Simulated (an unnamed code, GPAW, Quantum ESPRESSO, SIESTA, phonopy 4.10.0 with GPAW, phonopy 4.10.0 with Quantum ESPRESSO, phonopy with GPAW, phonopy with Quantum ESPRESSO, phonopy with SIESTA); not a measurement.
# CO2 (Cmce): zone-centre modes from displaced atoms

Wanted: relaxed cell and Γ modes of CO2 (Cmce), from more than one program.

Program: Quantum ESPRESSO 7.5. Level of theory: DFT LDA, scalar-relativistic, plane waves, PseudoDojo norm-conserving pseudopotentials (first level). Results are calculated unless marked as measured.

Most raw output is cut from this account.

## (1) Starting point

The structure is orthorhombic, space group Cmce (No. 64). The conventional cell has a = 5.272 Å, b = 4.775 Å, c = 6.587 Å, α = 90.00°, β = 90.00°, γ = 90.00°. Nearest to C lie 2 O at 1.17 Å. O has 1 C at 1.17 Å nearest. Farther neighbours and most contacts between anions are not listed.

## (2) A probe with smearing

A cheap run with smearing and empty bands tells whether the crystal has a gap, which sets the smearing width and the k meshes later on.

This step: DFT LDA, scalar-relativistic, plane waves, PAW; PAW set soft_1 (unnamed code).

input.yaml reads:

```yaml
crystal:
  lattice:
    - [2.63591123, -2.38737812, 0.0]
    - [2.63591123, 2.38737812, 0.0]
    - [0.0, 0.0, 6.58717491]
  atoms:
    - { symbol: C, position: [0.0, 0.0, 0.0] }
    - { symbol: C, position: [0.5, 0.5, 0.5] }
    - { symbol: O, position: [0.80650857, 0.19349143, 0.89184339] }
    - { symbol: O, position: [0.19349143, 0.80650857, 0.10815661] }
    - { symbol: O, position: [0.69349143, 0.30650857, 0.39184339] }
    - { symbol: O, position: [0.30650857, 0.69349143, 0.60815661] }
kpoints:
  mp_grid: { grid: [6, 6, 4] }
hamiltonian:
  xc: lda
  pseudopotentials: { kind: paw, paw: { folder: soft_1 }, xc_functional: pbe }
scf:
  occupations: { method: gaussian, width: 0.1 }
output:
  forces: true
  stress: true
  eigenvalues: true
```

Started as:

```bash
$ dft run input.yaml --threads 4 --pin off --max-ram 9216MiB --backend cpu --events-out ev --progress --plain --runs-dir out
```

The job ended after 1.6 s (4 threads of Intel Xeon at 2.70GHz, shared host; peak memory 0.38 GiB; 4.8 s of CPU time).

Numbers from this step:

| Item | Value |
| --- | --- |
| pressure | -2.889 GPa |
| gap on the k-mesh | 6.329 eV |
| volume per atom | 13.82 Å³ |

A gap of 6.3 eV opens on this mesh, so the crystal is taken as an insulator; the start stands at -2.9 GPa.

## (3) The level's own cell, Quantum ESPRESSO LDA

A level has its own equilibrium cell, which is sought here; levels that aren't relaxed below take the first one's cell. Plane waves with PseudoDojo NC potentials: the basis doesn't move with the atoms and converges with the cutoff.

This step: DFT LDA, scalar-relativistic, plane waves, PseudoDojo norm-conserving pseudopotentials (Quantum ESPRESSO 7.5).

relax.py reads:

```python
import os
import numpy as np
from ase.io import read, write
from ase.calculators.espresso import Espresso, EspressoProfile
from ase.constraints import FixSymmetry
from ase.optimize import BFGS
from ase.filters import FrechetCellFilter

def calculator(label):
    return Espresso(profile=EspressoProfile(command='mpirun -n 4 pw.x -nk 4', pseudo_dir=os.path.abspath('pseudo')), directory=label,
                    pseudopotentials={'C': 'C.upf', 'O': 'O.upf'}, kpts=(6, 6, 4),
                    input_data=dict(ecutwfc=88.0, ecutrho=352.0, occupations='smearing', smearing='gaussian', degauss=0.002, conv_thr=1e-10,
                                    mixing_beta=0.7, electron_maxstep=200, tprnfor=True, tstress=True))

atoms = read('POSCAR')
atoms.set_constraint(FixSymmetry(atoms, symprec=1e-3))
atoms.calc = calculator('relax')
opt = BFGS(FrechetCellFilter(atoms), trajectory='relax.traj')
if not opt.run(fmax=0.002, steps=80):
    raise RuntimeError('relaxation not converged')
print('cell', atoms.cell.cellpar().round(4), 'volume per atom', round(atoms.get_volume() / len(atoms), 4))
```

POSCAR reads:

```
C  O 
 1.0000000000000000
     2.6359112300000000   -2.3873781200000002    0.0000000000000000
     2.6359112300000000    2.3873781200000002    0.0000000000000000
     0.0000000000000000    0.0000000000000000    6.5871749099999999
 C   O  
   2   4
Direct
  0.0000000000000000  0.0000000000000000  0.0000000000000000
  0.5000000000000000  0.5000000000000000  0.5000000000000000
  0.8065085700000000  0.1934914300000000  0.8918433900000001
  0.1934914299999999  0.8065085700000001  0.1081566100000000
  0.6934914299999999  0.3065085700000000  0.3918433900000001
  0.3065085699999999  0.6934914300000000  0.6081566100000000
```

Started as:

```bash
$ python relax.py
```

Relaxation path:

| step | energy less that of the first step (eV) | largest force (eV/Å) | volume (Å³) |
| --- | --- | --- | --- |
| 1 | 0.0000 | 0.5147 | 82.91 |
| 2 | -0.0037 | 0.3562 | 82.77 |
| 3 | -0.0061 | 0.0274 | 82.76 |
| 4 | -0.0066 | 0.0130 | 82.70 |
| 5 | -0.0160 | 0.3765 | 80.93 |
| 6 | -0.0269 | 0.6032 | 78.21 |
| 7 | -0.0383 | 0.5866 | 74.52 |
| 8 | -0.0438 | 0.2877 | 73.41 |
| 9 | -0.0454 | 0.0127 | 73.55 |
| 10 | -0.0455 | 0.0122 | 73.56 |
| 11 | -0.0459 | 0.0117 | 73.46 |
| 12 | -0.0459 | 0.0046 | 73.45 |
| 13 | -0.0459 | 0.0069 | 73.44 |
| 14 | -0.0459 | 0.0181 | 73.42 |
| 15 | -0.0460 | 0.0356 | 73.40 |
| 16 | -0.0461 | 0.0583 | 73.39 |
| 17 | -0.0462 | 0.0754 | 73.41 |
| 18 | -0.0464 | 0.0599 | 73.50 |
| 19 | -0.0465 | 0.0247 | 73.61 |
| 20 | -0.0465 | 0.0063 | 73.65 |
| 21 | -0.0465 | 0.0006 | 73.65 |

| conventional cell, symmetrised | before | after | change |
| --- | --- | --- | --- |
| a (Å) | 5.272 | 5.134 | -2.6 % |
| b (Å) | 4.775 | 4.630 | -3.0 % |
| c (Å) | 6.587 | 6.196 | -5.9 % |
| volume (Å³/atom) | 13.82 | 12.27 | -11.2 % |

The atoms that moved most (Å, as changes of fractional coordinates times the final cell):

| atom | dx | dy | dz | length |
| --- | --- | --- | --- | --- |
| O3 | 0.000 | 0.049 | -0.004 | 0.050 |
| O4 | 0.000 | -0.049 | 0.004 | 0.050 |
| O5 | 0.000 | -0.049 | -0.004 | 0.050 |
| O6 | 0.000 | 0.049 | 0.004 | 0.050 |

Final coordinates:

```cif
data_structure
_symmetry_space_group_name_H-M 'P 1'
_symmetry_Int_Tables_number 1
_cell_length_a 3.4569
_cell_length_b 3.4569
_cell_length_c 6.1960
_cell_angle_alpha 90.000
_cell_angle_beta 90.000
_cell_angle_gamma 84.086
_cell_volume 73.65
loop_
_atom_site_label
_atom_site_type_symbol
_atom_site_fract_x
_atom_site_fract_y
_atom_site_fract_z
_atom_site_occupancy
C1 C 0.00000 0.00000 0.00000 1
C2 C 0.50000 0.50000 0.50000 1
O3 O 0.79585 0.20415 0.89123 1
O4 O 0.20415 0.79585 0.10877 1
O5 O 0.70415 0.29585 0.39123 1
O6 O 0.29585 0.70415 0.60877 1
```

Numbers from this step:

| Property | Result |
| --- | --- |
| volume per atom | 12.27 Å³ |

The cutoff is raised for this step, since the stress converges more slowly than the forces and a low one would shrink the cell.

## (4) Forces on displaced atoms, Quantum ESPRESSO LDA (own cell)

At the zone centre all cells move alike, so single atoms of the unit cell are moved, by 0.03 Å along the few directions that symmetry leaves unlike.

forces.py reads:

```python
import os
import numpy as np
from ase.io import read, write
from ase.calculators.espresso import Espresso, EspressoProfile
from glob import glob

def calculator(label):
    return Espresso(profile=EspressoProfile(command='mpirun -n 4 pw.x -nk 4', pseudo_dir=os.path.abspath('pseudo')), directory=label,
                    pseudopotentials={'C': 'C.upf', 'O': 'O.upf'}, kpts=(6, 6, 4),
                    input_data=dict(ecutwfc=74.0, ecutrho=296.0, occupations='smearing', smearing='gaussian', degauss=0.002, conv_thr=1e-10,
                                    mixing_beta=0.7, electron_maxstep=200, tprnfor=True, tstress=False))

forces = []
for name in sorted(glob('POSCAR-*')):
    atoms = read(name, format='vasp')
    atoms.calc = calculator(name.replace('POSCAR', 'disp'))
    forces.append(atoms.get_forces())
    print(name, 'energy', round(atoms.get_potential_energy(), 6), 'eV  largest force', round(float(abs(forces[-1]).max()), 5), 'eV/A', flush=True)
np.save('forces.npy', np.array(forces))
```

POSCAR reads:

```
C  O 
 1.0000000000000000
     2.5672147999999999   -2.3150282000000000    0.0000000000000000
     2.5672147999999999    2.3150282000000000    0.0000000000000000
     0.0000000000000000    0.0000000000000000    6.1960392000000004
 C   O  
   2   4
Direct
  0.0000000000000000  0.0000000000000000  0.0000000000000000
  0.5000000000000000  0.5000000000000000  0.5000000000000000
  0.7958478000000000  0.2041522000000000  0.8912270000000000
  0.2041522000000000  0.7958478000000000  0.1087730000000000
  0.7041522000000000  0.2958478000000000  0.3912270000000000
  0.2958478000000000  0.7041522000000000  0.6087730000000000
```

displace.py reads:

```python
import phonopy
from phonopy.interface.calculator import read_crystal_structure, write_supercells_with_displacements

cell, info = read_crystal_structure('POSCAR', interface_mode='vasp')
ph = phonopy.Phonopy(cell, supercell_matrix=[1, 1, 1], primitive_matrix='P')
ph.generate_displacements(distance=0.03)
write_supercells_with_displacements('vasp', ph.supercell, ph.supercells_with_displacements)
ph.save('phonopy_disp.yaml')
print(len(ph.supercells_with_displacements), 'displaced supercells of', len(ph.supercell), 'atoms')
```

Started as:

```bash
$ python displace.py
$ python forces.py
```

The largest force components lie between 1.3 and 2.5 eV/Å.

## (5) From forces to phonons, Quantum ESPRESSO LDA (own cell)

Forces over shifts give the constants, symmetry fills in the rest, and the drift of the forces is removed so that the acoustic modes vanish at Γ.

phonons.py reads:

```python
import numpy as np
import phonopy

ph = phonopy.load('phonopy_disp.yaml', produce_fc=False, is_nac=False)
f = np.load('forces.npy')
ph.forces = f - f.mean(axis=1, keepdims=True)
ph.produce_force_constants()
ph.symmetrize_force_constants()
ph.run_qpoints([[0, 0, 0]])
print('THz', np.round(ph.qpoints.frequencies[0], 3))
ph.set_irreps([0, 0, 0], degeneracy_tolerance=0.05)
ph.show_irreps()
```

Started as:

```bash
$ python phonons.py
```

Worked out from the results:

```
highest optical zone-centre mode (no LO-TO term) : 2395 cm⁻¹
lowest optical zone-centre mode                  : 65.77 cm⁻¹
```

No LO-TO term; unit eigenvectors of the mass-weighted matrix. Modes at Γ, with each element's share of the kinetic energy:

| mode | frequency (cm⁻¹) | C % | O % |
| --- | --- | --- | --- |
| 1 | 0.0 | 27 | 73 |
| 2 | 0.0 | 27 | 73 |
| 3 | 0.0 | 27 | 73 |
| 4 | 65.8 | 27 | 73 |
| 5 | 116.2 | 27 | 73 |
| 6 | 130.7 | 28 | 72 |
| 7 | 132.3 | 0 | 100 |
| 8 | 152.5 | 0 | 100 |
| 9 | 158.8 | 0 | 100 |
| 10 | 170.7 | 0 | 100 |
| 11 | 616.2 | 73 | 27 |
| 12 | 618.1 | 72 | 28 |
| 13 | 620.6 | 73 | 27 |
| 14 | 623.9 | 73 | 27 |
| 15 | 1352.0 | 0 | 100 |
| 16 | 1352.2 | 0 | 100 |
| 17 | 2359.9 | 73 | 27 |
| 18 | 2394.9 | 73 | 27 |

Displacements in mode 4 (65.8 cm⁻¹), the largest set to 1:
```
C1  -0.99  0.00  0.00
C2   0.99  0.00  0.00
O3  -1.00  0.00  0.00
O4  -1.00  0.00  0.00
O5   1.00  0.00  0.00
O6   1.00  0.00  0.00
```

Displacements in mode 14 (623.9 cm⁻¹), the largest set to 1:
```
C1   1.00  0.00  0.00
C2  -1.00  0.00  0.00
O3  -0.37  0.00  0.00
O4  -0.37  0.00  0.00
O5   0.37  0.00  0.00
O6   0.37  0.00  0.00
```

The lowest optical mode at Γ lies at 66 cm⁻¹.

## (6) Relaxing the cell, GPAW LDA

A level has its own equilibrium cell, which is sought here; levels that aren't relaxed below take the first one's cell. Plane waves don't move with the atoms and converge with the cutoff; the PAW setups add fixed atomic parts.

This step: DFT LDA, scalar-relativistic, plane waves, GPAW PAW setups (GPAW 26.7.0).

relax.py reads:

```python
import os
import numpy as np
from ase.io import read, write
from gpaw import GPAW, PW, FermiDirac
from ase.constraints import FixSymmetry
from ase.optimize import BFGS
from ase.filters import FrechetCellFilter

def calculator(label):
    return GPAW(mode=PW(850), xc='LDA', kpts={'size': (6, 6, 4), 'gamma': True}, occupations=FermiDirac(0.01),
                convergence={'forces': 1e-4, 'density': 1e-7}, maxiter=200, txt=label + '.txt')

atoms = read('POSCAR')
atoms.set_constraint(FixSymmetry(atoms, symprec=1e-3))
atoms.calc = calculator('relax')
opt = BFGS(FrechetCellFilter(atoms), trajectory='relax.traj')
if not opt.run(fmax=0.002, steps=80):
    raise RuntimeError('relaxation not converged')
print('cell', atoms.cell.cellpar().round(4), 'volume per atom', round(atoms.get_volume() / len(atoms), 4))
```

POSCAR is that of step 4.

Started as:

```bash
$ mpirun -n 4 gpaw python relax.py
```

Relaxation path:

| step | energy less that of the first step (eV) | largest force (eV/Å) | volume (Å³) |
| --- | --- | --- | --- |
| 1 | 0.0000 | 0.2139 | 73.65 |
| 2 | -0.0005 | 0.1457 | 73.67 |
| 3 | -0.0008 | 0.0010 | 73.66 |
| 4 | -0.0008 | 0.0011 | 73.66 |
| 5 | -0.0008 | 0.0141 | 73.61 |
| 6 | -0.0007 | 0.0195 | 73.53 |
| 7 | -0.0006 | 0.0145 | 73.43 |
| 8 | -0.0006 | 0.0048 | 73.40 |
| 9 | -0.0006 | 0.0006 | 73.40 |

| conventional cell, symmetrised | before | after | change |
| --- | --- | --- | --- |
| a (Å) | 5.134 | 5.125 | -0.2 % |
| b (Å) | 4.630 | 4.627 | -0.1 % |
| c (Å) | 6.196 | 6.191 | -0.1 % |
| volume (Å³/atom) | 12.27 | 12.23 | -0.3 % |

The relaxed structure:

```xyz
6
Lattice="2.5627 -2.3133 0.0000 2.5627 2.3133 0.0000 0.0000 0.0000 6.1908" Properties=species:S:1:pos:R:3 pbc="T T T"
C     0.0000    0.0000    0.0000
C     2.5627    0.0000    3.0954
O     2.5627   -1.3675    5.5144
O     2.5627    1.3675    0.6764
O     2.5627   -0.9458    2.4190
O     2.5627    0.9458    3.7719
```

Worked out from the results:

| Property | Result |
| --- | --- |
| volume per atom | 12.23 Å³ |

Its volume is 0.3 % below that of the first level. The cutoff is raised for this step, since the stress converges more slowly than the forces and a low one would shrink the cell.

## (7) Forces on displaced atoms, GPAW LDA (own cell)

forces.py reads:

```python
import os
import numpy as np
from ase.io import read, write
from gpaw import GPAW, PW, FermiDirac
from glob import glob
from ase.parallel import parprint, world

def calculator(label):
    return GPAW(mode=PW(650), xc='LDA', kpts={'size': (6, 6, 4), 'gamma': True}, occupations=FermiDirac(0.01),
                convergence={'forces': 1e-4, 'density': 1e-7}, maxiter=200, txt=label + '.txt')

forces = []
for name in sorted(glob('POSCAR-*')):
    atoms = read(name, format='vasp')
    atoms.calc = calculator(name.replace('POSCAR', 'disp'))
    forces.append(atoms.get_forces())
    parprint(name, 'energy', round(atoms.get_potential_energy(), 6), 'eV  largest force', round(float(abs(forces[-1]).max()), 5), 'eV/A', flush=True)
if world.rank == 0:
    np.save('forces.npy', np.array(forces))
```

POSCAR reads:

```
C  O 
 1.0000000000000000
     2.5627152000000000   -2.3133087999999997    0.0000000000000000
     2.5627152000000000    2.3133087999999997    0.0000000000000000
     0.0000000000000000    0.0000000000000000    6.1908483999999993
 C   O  
   2   4
Direct
  0.0000000000000000  0.0000000000000000  0.0000000000000000
  0.5000000000000000  0.5000000000000000  0.5000000000000000
  0.7955669000000000  0.2044331000000001  0.8907377000000000
  0.2044331000000001  0.7955669000000000  0.1092623000000001
  0.7044331000000000  0.2955669000000000  0.3907377000000000
  0.2955669000000000  0.7044331000000000  0.6092623000000000
```

displace.py is that of step 4.

Started as:

```bash
$ python displace.py
$ mpirun -n 4 gpaw python forces.py
```

Numbers from this step:

```yaml
net_force_left_over_by_displaced_cell: 9.00e-5, 2.00e-5, 9.00e-5, 7.00e-5, 4.00e-5, 1.00e-5 eV/Å
```

The largest force components lie between 1.3 and 2.5 eV/Å. The forces are taken at 650 eV, well under the cutoff of the relaxation, so they carry a larger basis error.

## (8) Force constants by phonopy, GPAW LDA (own cell)

phonons.py is that of step 5.

Started as:

```bash
$ python phonons.py
```

Worked out from the results:

- highest optical zone-centre mode (no LO-TO term): 2408 cm⁻¹
- lowest optical zone-centre mode: 70.87 cm⁻¹

No LO-TO term; unit eigenvectors of the mass-weighted matrix. The modes at Γ (shares of kinetic energy by element, %):

| mode | frequency (cm⁻¹) | C % | O % |
| --- | --- | --- | --- |
| 1 | 0.0 | 27 | 73 |
| 2 | 0.0 | 27 | 73 |
| 3 | 0.0 | 27 | 73 |
| 4 | 70.9 | 27 | 73 |
| 5 | 116.2 | 27 | 73 |
| 6 | 131.2 | 0 | 100 |
| 7 | 135.7 | 28 | 72 |
| 8 | 150.3 | 0 | 100 |
| 9 | 158.7 | 0 | 100 |
| 10 | 170.1 | 0 | 100 |
| 11 | 613.4 | 73 | 27 |
| 12 | 615.4 | 72 | 28 |
| 13 | 618.3 | 73 | 27 |
| 14 | 621.4 | 73 | 27 |
| 15 | 1360.7 | 0 | 100 |
| 16 | 1361.0 | 0 | 100 |
| 17 | 2372.6 | 73 | 27 |
| 18 | 2408.1 | 73 | 27 |

The highest optical mode goes from 2395 cm⁻¹ in the first level to 2408 cm⁻¹, in a cell 0.3 % smaller, which alone would push it that way.

## (9) The two compared: Quantum ESPRESSO LDA PseudoDojo 74 (own cell) and GPAW LDA 650 (own cell)

Modes are matched by rank at each shared wavevector, so modes of unlike symmetry can be paired where their order differs.

Worked out from the results:

* root-mean-square difference: 6.1 cm⁻¹
* largest difference: 13.2 cm⁻¹

The 12 of 15 modes that differ most. Frequencies side by side:

| q (reciprocal lattice) | mode | Quantum ESPRESSO LDA PseudoDojo 74 (own cell) (cm⁻¹) | GPAW LDA 650 (own cell) (cm⁻¹) |
| --- | --- | --- | --- |
| 0 0 0 | 4 | 65.77 | 70.87 |
| 0 0 0 | 7 | 132.3 | 135.7 |
| 0 0 0 | 8 | 152.5 | 150.3 |
| 0 0 0 | 10 | 170.7 | 170.1 |
| 0 0 0 | 11 | 616.2 | 613.4 |
| 0 0 0 | 12 | 618.1 | 615.4 |
| 0 0 0 | 13 | 620.6 | 618.3 |
| 0 0 0 | 14 | 623.9 | 621.4 |
| 0 0 0 | 15 | 1352 | 1361 |
| 0 0 0 | 16 | 1352 | 1361 |
| 0 0 0 | 17 | 2360 | 2373 |
| 0 0 0 | 18 | 2395 | 2408 |

The largest difference on the solved modes is 13.2 cm⁻¹, 0.55 % of the first level's highest frequency, between 2395 and 2408 cm⁻¹ as paired by rank.

(Part 1 of 2 ends here.)

[Host names and launcher messages were left out of these logs when they were recorded.]

[Logs are printed without paths, hosts, clocks, repeated set-up lines and the standing remarks that a program may print on its own settings, such as how far it seeks lower states.]

[Hosts, paths, dates, database ids (printed as entryN), source tags and the programs' standing remarks are cut or masked in the printed files.]
